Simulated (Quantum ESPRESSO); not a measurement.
# Angle-resolved view of the (100) face of bcc Cs (6-atom slab), part 2 of 6

Wanted: the bands by layer, the work function or ionisation potential, and valence spectra of the (100) face of bcc Cs (6-atom slab). Spin–orbit coupling is left out of the bands unless a step names it.

Quantum ESPRESSO 7.5; DFT, PBEsol, plane waves, ultrasoft GBRV pseudopotentials, scalar-relativistic.

So far. Step 2 (The crystal that the slab is cut from): The run ends at a pressure of -0.05 GPa.

## Step 3: Relaxing the atoms

System of this step: Cs. The cell holds 6 atoms: 6 Cs. Its edges and angles: a = 6.067 Å, b = 6.067 Å, c = 28.168 Å, α = 90.0°, β = 90.0°, γ = 90.0°. It derives from Cs. How the cell was made: stoichiometric; both faces alike. Regions: L1, 1 atom (1 Cs); L2, 1 atom (1 Cs); L3, 1 atom (1 Cs); rest, 3 atoms (3 Cs). Vacuum lies along c.

The cut or typed positions aren't at rest, and spectra shift with geometry, so the relaxation comes first. 2 atoms are held to stand for the bulk.

The input, relax.in:

```
&control
  calculation = 'relax'
  prefix = 'pes'
  outdir = './tmp'
  pseudo_dir = './pp'
  tprnfor = .true.
  nstep = 45
  forc_conv_thr = 0.00117
/
&system
  ibrav = 0
  nat = 6
  ntyp = 1
  ecutwfc = 40.0
  ecutrho = 200.0
  occupations = 'smearing'
  nbnd = 35
  smearing = 'fd'
  degauss = 0.00367
/
&electrons
  conv_thr = 3.6e-08
  mixing_beta = 0.3
  electron_maxstep = 120
  mixing_mode = 'local-TF'
/
&ions
/
ATOMIC_SPECIES
Cs 132.9055 cs_pbesol_v1.uspp.F.UPF
CELL_PARAMETERS angstrom
 6.067000000 0.000000000 0.000000000
 0.000000000 6.067000000 0.000000000
 0.000000000 0.000000000 28.167500000
ATOMIC_POSITIONS crystal
Cs 1.000000000 1.000000000 0.769237597
Cs 0.500000000 0.500000000 0.661542558
Cs 1.000000000 1.000000000 0.553847519 0 0 0
Cs 0.500000000 0.500000000 0.446152481 0 0 0
Cs 1.000000000 1.000000000 0.338457442
Cs 0.500000000 0.500000000 0.230762403
K_POINTS automatic
6 6 1 0 0 0
```

Started as:

```console
> OMP_NUM_THREADS=1 mpirun -n 4 pw.x -nk 4 -in relax.in > relax.out
```

What it wrote:

```text
[banner, memory and clock lines left out]
Program PWSCF v.7.5 starts

          URL

     Message from routine setup:
     using ibrav=0 with symmetry is DISCOURAGED, use correct ibrav instead

     G-vector sticks info

     bravais-lattice index     =            0
     lattice parameter (alat)  =      11.4650  a.u.
     unit-cell volume          =    6996.6942 (a.u.)^3
     number of atoms/cell      =            6
     number of atomic types    =            1
     number of electrons       =        54.00
     number of Kohn-Sham states=           35
     kinetic-energy cutoff     =      40.0000  Ry
     charge density cutoff     =     200.0000  Ry
     scf convergence threshold =      3.6E-08
     mixing beta               =       0.3000
     number of iterations used =            8  local-TF  mixing
     energy convergence thresh.=      1.0E-04
     force convergence thresh. =      1.2E-03
     Exchange-correlation= SLA  PW   PSX  PSC
                           (   1   4  10   8   0   0   0)
     nstep                     =           45

     celldm(1)=  11.464968  celldm(2)=   0.000000  celldm(3)=   0.000000
     celldm(4)=   0.000000  celldm(5)=   0.000000  celldm(6)=   0.000000

     crystal axes: (cart. coord. in units of alat)
               a(1) = (   1.000000   0.000000   0.000000 )
               a(2) = (   0.000000   1.000000   0.000000 )
               a(3) = (   0.000000   0.000000   4.642739 )

     reciprocal axes: (cart. coord. in units 2 pi/alat)
               b(1) = (  1.000000  0.000000  0.000000 )
               b(2) = (  0.000000  1.000000  0.000000 )
               b(3) = (  0.000000  0.000000  0.215390 )

     PseudoPot. # 1 for Cs read from file:
     ./pp/cs_pbesol_v1.uspp.F.UPF
     Pseudo is Ultrasoft + core correction, Zval =  9.0
     Generated by new atomic code, or converted to UPF format
     Using radial grid of  905 points,  6 beta functions with:
                l(1) =   0
                l(2) =   0
                l(3) =   1
                l(4) =   1
                l(5) =   2
                l(6) =   2
     Q(r) pseudized with  6 coefficients,  rinner =    1.500   1.500   1.500
                                                       1.500   1.500

     atomic species   valence    mass     pseudopotential
     Cs                9.00   132.90550     Cs( 1.00)

     16 Sym. Ops., with inversion, found ( 8 have fractional translation)

   Cartesian axes

     site n.     atom                  positions (alat units)
         1        Cs     tau(   1) = (   1.0000000   1.0000000   3.5713697  )
         2        Cs     tau(   2) = (   0.5000000   0.5000000   3.0713697  )
         3        Cs     tau(   3) = (   1.0000000   1.0000000   2.5713697  )
         4        Cs     tau(   4) = (   0.5000000   0.5000000   2.0713697  )
         5        Cs     tau(   5) = (   1.0000000   1.0000000   1.5713697  )
         6        Cs     tau(   6) = (   0.5000000   0.5000000   1.0713697  )

     number of k points=    10  Fermi-Dirac smearing, width (Ry)=  0.0037
                       cart. coord. in units 2pi/alat
        k(    1) = (   0.0000000   0.0000000   0.0000000), wk =   0.0555556
        k(    2) = (   0.0000000   0.1666667   0.0000000), wk =   0.2222222
        k(    3) = (   0.0000000   0.3333333   0.0000000), wk =   0.2222222
        k(    4) = (   0.0000000  -0.5000000   0.0000000), wk =   0.1111111
        k(    5) = (   0.1666667   0.1666667   0.0000000), wk =   0.2222222
        k(    6) = (   0.1666667   0.3333333   0.0000000), wk =   0.4444444
        k(    7) = (   0.1666667  -0.5000000   0.0000000), wk =   0.2222222
        k(    8) = (   0.3333333   0.3333333   0.0000000), wk =   0.2222222
        k(    9) = (   0.3333333  -0.5000000   0.0000000), wk =   0.2222222
        k(   10) = (  -0.5000000  -0.5000000   0.0000000), wk =   0.0555556

     Dense  grid:   334227 G-vectors     FFT dimensions: (  54,  54, 240)

     Smooth grid:   239123 G-vectors     FFT dimensions: (  48,  48, 216)

     Initial potential from superposition of free atoms

     starting charge      53.7735, renormalised to      54.0000

     negative rho (up, down):  7.219E-04 0.000E+00
     Starting wfcs are   78 randomized atomic wfcs

     per-process dynamical memory:   257.1 Mb

     Self-consistent Calculation

     iteration #  1     ecut=    40.00 Ry     beta= 0.30
     Davidson diagonalization with overlap
     ethr =  1.00E-02,  avg # of iterations =  2.0

     Threshold (ethr) on eigenvalues was too large:
     Diagonalizing with lowered threshold

     Davidson diagonalization with overlap
     ethr =  2.83E-04,  avg # of iterations =  1.4

     negative rho (up, down):  9.812E-06 0.000E+00

     total energy              =    -377.34935633 Ry
     estimated scf accuracy    <       0.15333385 Ry

     iteration #  2     ecut=    40.00 Ry     beta= 0.30
     Davidson diagonalization with overlap
     ethr =  2.84E-04,  avg # of iterations =  1.0

     total energy              =    -377.33037163 Ry
     estimated scf accuracy    <       0.11394810 Ry

     iteration #  3     ecut=    40.00 Ry     beta= 0.30
     Davidson diagonalization with overlap
     ethr =  2.11E-04,  avg # of iterations =  4.0

     total energy              =    -377.33909854 Ry
     estimated scf accuracy    <       0.00685944 Ry

     iteration #  4     ecut=    40.00 Ry     beta= 0.30
     Davidson diagonalization with overlap
     ethr =  1.27E-05,  avg # of iterations =  6.7

     total energy              =    -377.33895329 Ry
     estimated scf accuracy    <       0.01553443 Ry

     iteration #  5     ecut=    40.00 Ry     beta= 0.30
     Davidson diagonalization with overlap
     ethr =  1.27E-05,  avg # of iterations =  2.7

     total energy              =    -377.33955088 Ry
     estimated scf accuracy    <       0.00180740 Ry

     iteration #  6     ecut=    40.00 Ry     beta= 0.30
     Davidson diagonalization with overlap
     ethr =  3.35E-06,  avg # of iterations =  5.9

     total energy              =    -377.33962300 Ry
     estimated scf accuracy    <       0.00145799 Ry

     iteration #  7     ecut=    40.00 Ry     beta= 0.30
     Davidson diagonalization with overlap
     ethr =  2.70E-06,  avg # of iterations =  3.6

     total energy              =    -377.33978492 Ry
     estimated scf accuracy    <       0.00006438 Ry

     iteration #  8     ecut=    40.00 Ry     beta= 0.30
     Davidson diagonalization with overlap
     ethr =  1.19E-07,  avg # of iterations =  5.5

     negative rho (up, down):  1.504E-05 0.000E+00

     total energy              =    -377.33982793 Ry
     estimated scf accuracy    <       0.00006341 Ry

     iteration #  9     ecut=    40.00 Ry     beta= 0.30
     Davidson diagonalization with overlap
     ethr =  1.17E-07,  avg # of iterations =  3.2

     negative rho (up, down):  1.838E-05 0.000E+00

     total energy              =    -377.33983618 Ry
     estimated scf accuracy    <       0.00001063 Ry

     iteration # 10     ecut=    40.00 Ry     beta= 0.30
     Davidson diagonalization with overlap
     ethr =  1.97E-08,  avg # of iterations =  4.4

     negative rho (up, down):  2.762E-05 0.000E+00

     total energy              =    -377.33983718 Ry
     estimated scf accuracy    <       0.00000346 Ry

     iteration # 11     ecut=    40.00 Ry     beta= 0.30
     Davidson diagonalization with overlap
     ethr =  6.41E-09,  avg # of iterations =  4.1

     negative rho (up, down):  2.700E-05 0.000E+00

     total energy              =    -377.33983725 Ry
     estimated scf accuracy    <       0.00000117 Ry

     iteration # 12     ecut=    40.00 Ry     beta= 0.30
     Davidson diagonalization with overlap
     ethr =  2.17E-09,  avg # of iterations =  3.8

     negative rho (up, down):  2.040E-05 0.000E+00

     total energy              =    -377.33983713 Ry
     estimated scf accuracy    <       0.00000075 Ry

     iteration # 13     ecut=    40.00 Ry     beta= 0.30
     Davidson diagonalization with overlap
     ethr =  1.38E-09,  avg # of iterations =  2.6

     negative rho (up, down):  2.016E-05 0.000E+00

     total energy              =    -377.33983718 Ry
     estimated scf accuracy    <       0.00000005 Ry

     iteration # 14     ecut=    40.00 Ry     beta= 0.30
     Davidson diagonalization with overlap
     ethr =  9.12E-11,  avg # of iterations =  5.4

     negative rho (up, down):  1.953E-05 0.000E+00

     End of self-consistent calculation

          k = 0.0000 0.0000 0.0000 ( 29999 PWs)   bands (ev):

   -23.3380 -23.3380 -23.0148 -23.0083 -22.9971 -22.9968 -10.1277 -10.1277
   -10.0890 -10.0890 -10.0890 -10.0890  -9.8292  -9.8206  -9.8206  -9.8097
    -9.7857  -9.7857  -9.7743  -9.7507  -9.7507  -9.7395  -9.7314  -9.7314
    -0.7906  -0.4945  -0.0250   0.5480   1.0614   1.3969   1.5240   1.7232
     1.9165   2.0794   2.0801

          k = 0.0000 0.1667 0.0000 ( 29901 PWs)   bands (ev):

   -23.3379 -23.3379 -23.0141 -23.0083 -22.9971 -22.9969 -10.1277 -10.1277
   -10.0954 -10.0954 -10.0881 -10.0881  -9.8365  -9.8333  -9.8145  -9.8011
    -9.7993  -9.7834  -9.7617  -9.7600  -9.7527  -9.7369  -9.7365  -9.7329
    -0.6360  -0.3503   0.1020   0.6540   1.1536   1.4777   1.5139   1.6770
     1.9745   1.9999   2.1280

          k = 0.0000 0.3333 0.0000 ( 29885 PWs)   bands (ev):

   -23.3377 -23.3377 -23.0123 -23.0088 -22.9973 -22.9973 -10.1277 -10.1277
   -10.1080 -10.1080 -10.0861 -10.0861  -9.8527  -9.8483  -9.8063  -9.8041
    -9.7982  -9.7777  -9.7621  -9.7599  -9.7583  -9.7517  -9.7363  -9.7318
    -0.1996   0.0524   0.4407   0.8856   1.1186   1.1784   1.5233   1.6490
     1.7897   2.0121   2.2496

          k = 0.0000-0.5000 0.0000 ( 29872 PWs)   bands (ev):

   -23.3376 -23.3376 -23.0102 -23.0102 -22.9974 -22.9974 -10.1278 -10.1278
   -10.1142 -10.1142 -10.0851 -10.0851  -9.8577  -9.8577  -9.8092  -9.8092
    -9.7784  -9.7784  -9.7642  -9.7642  -9.7601  -9.7601  -9.7338  -9.7338
     0.4385   0.4385   0.6249   0.6249   0.8420   0.8420   1.5880   1.5881
     1.9032   1.9032   2.1980

          k = 0.1667 0.1667 0.0000 ( 29938 PWs)   bands (ev):

[...]
1.9542   2.0351   2.0812

          k = 0.1667 0.3333 0.0000 ( 29915 PWs)   bands (ev):

[...]
1.7860   2.0325   2.1447

          k = 0.1667-0.5000 0.0000 ( 29846 PWs)   bands (ev):

[...]
1.9078   1.9078   2.1210

          k = 0.3333 0.3333 0.0000 ( 29872 PWs)   bands (ev):

[...]
1.7569   1.8333   1.8975

          k = 0.3333-0.5000 0.0000 ( 29858 PWs)   bands (ev):

   -23.3373 -23.3373 -23.0099 -23.0099 -22.9971 -22.9971 -10.1234 -10.1234
   -10.1125 -10.1125 -10.1052 -10.1052  -9.8535  -9.8535  -9.8232  -9.8232
    -9.7851  -9.7851  -9.7780  -9.7780  -9.7549  -9.7549  -9.7386  -9.7386
     0.7992   0.7992   1.0626   1.0626   1.4046   1.4046   1.7418   1.7419
     1.8542   1.8544   1.9033

          k =-0.5000-0.5000 0.0000 ( 29912 PWs)   bands (ev):

   -23.3372 -23.3372 -23.0098 -23.0098 -22.9970 -22.9970 -10.1217 -10.1217
   -10.1120 -10.1120 -10.1120 -10.1120  -9.8598  -9.8598  -9.8131  -9.8131
    -9.7918  -9.7918  -9.7776  -9.7776  -9.7650  -9.7650  -9.7356  -9.7356
     0.9571   0.9571   1.2760   1.2760   1.6797   1.6797   1.7172   1.7176
     1.7214   1.7216   1.8039

     the Fermi energy is     0.8134 ev

!    total energy              =    -377.33983740 Ry
     estimated scf accuracy    <       0.00000001 Ry
     smearing contrib. (-TS)   =      -0.00448553 Ry
     internal energy E=F+TS    =    -377.33535187 Ry

     The total energy is F=E-TS. E is the sum of the following terms:
     one-electron contribution =    -425.37925049 Ry
     hartree contribution      =     217.54453498 Ry
     xc contribution           =    -179.65169358 Ry
     ewald contribution        =      10.15105722 Ry

     convergence has been achieved in  14 iterations

     negative rho (up, down):  1.953E-05 0.000E+00

     Forces acting on atoms (cartesian axes, Ry/au):

     atom    1 type  1   force =     0.00000000    0.00000000    0.00010270
     atom    2 type  1   force =     0.00000000    0.00000000   -0.00088196
     atom    3 type  1   force =     0.00000000    0.00000000    0.00038976
     atom    4 type  1   force =     0.00000000    0.00000000   -0.00038976
     atom    5 type  1   force =     0.00000000    0.00000000    0.00088196
     atom    6 type  1   force =     0.00000000    0.00000000   -0.00010270

     Total force =     0.001256     Total SCF correction =     0.000103

     BFGS Geometry Optimization
     Energy error            =      1.6E-06 Ry
     Gradient error          =      8.8E-04 Ry/Bohr

     bfgs converged in   1 scf cycles and   0 bfgs steps
     (criteria: energy <  1.0E-04 Ry, force <  1.2E-03 Ry/Bohr)

     End of BFGS Geometry Optimization

     Final energy             =    -377.3398373954 Ry
Begin final coordinates

ATOMIC_POSITIONS (crystal)
Cs               1.0000000000        1.0000000000        0.7692375970
Cs               0.5000000000        0.5000000000        0.6615425580
Cs               1.0000000000        1.0000000000        0.5538475190    0   0   0
Cs               0.5000000000        0.5000000000        0.4461524810    0   0   0
Cs               1.0000000000        1.0000000000        0.3384574420
Cs               0.5000000000        0.5000000000        0.2307624030
End final coordinates

     XML data file, charge density, pseudopotentials, collected wavefunctions

                                        0.00s GPU  (     219 calls)
```

Elapsed: 1.7 min, on 4 MPI ranks of Intel Xeon Platinum 8488C (Sapphire Rapids), shared host.

Hardly anything moved in the relaxation; the energy changed by under 0.2 meV an atom.

This step gave:

| Property | Result |
| --- | --- |
| free energy | -5133.9700 eV |
| Fermi energy | 0.8134 eV |

[end of part 2 of 6]

[Logs are printed without paths, hosts, clocks, repeated set-up lines and the standing remarks that a program may print on its own settings, such as how far it seeks lower states.]

[Hosts, paths, dates, database ids (printed as entryN), source tags and the programs' standing remarks are cut or masked in the printed files.]

[Maps of the electrostatic potential energy from the unnamed code leave out the sawtooth potential of an applied field or a dipole correction, so their vacuum need not be flat; work functions include it.]
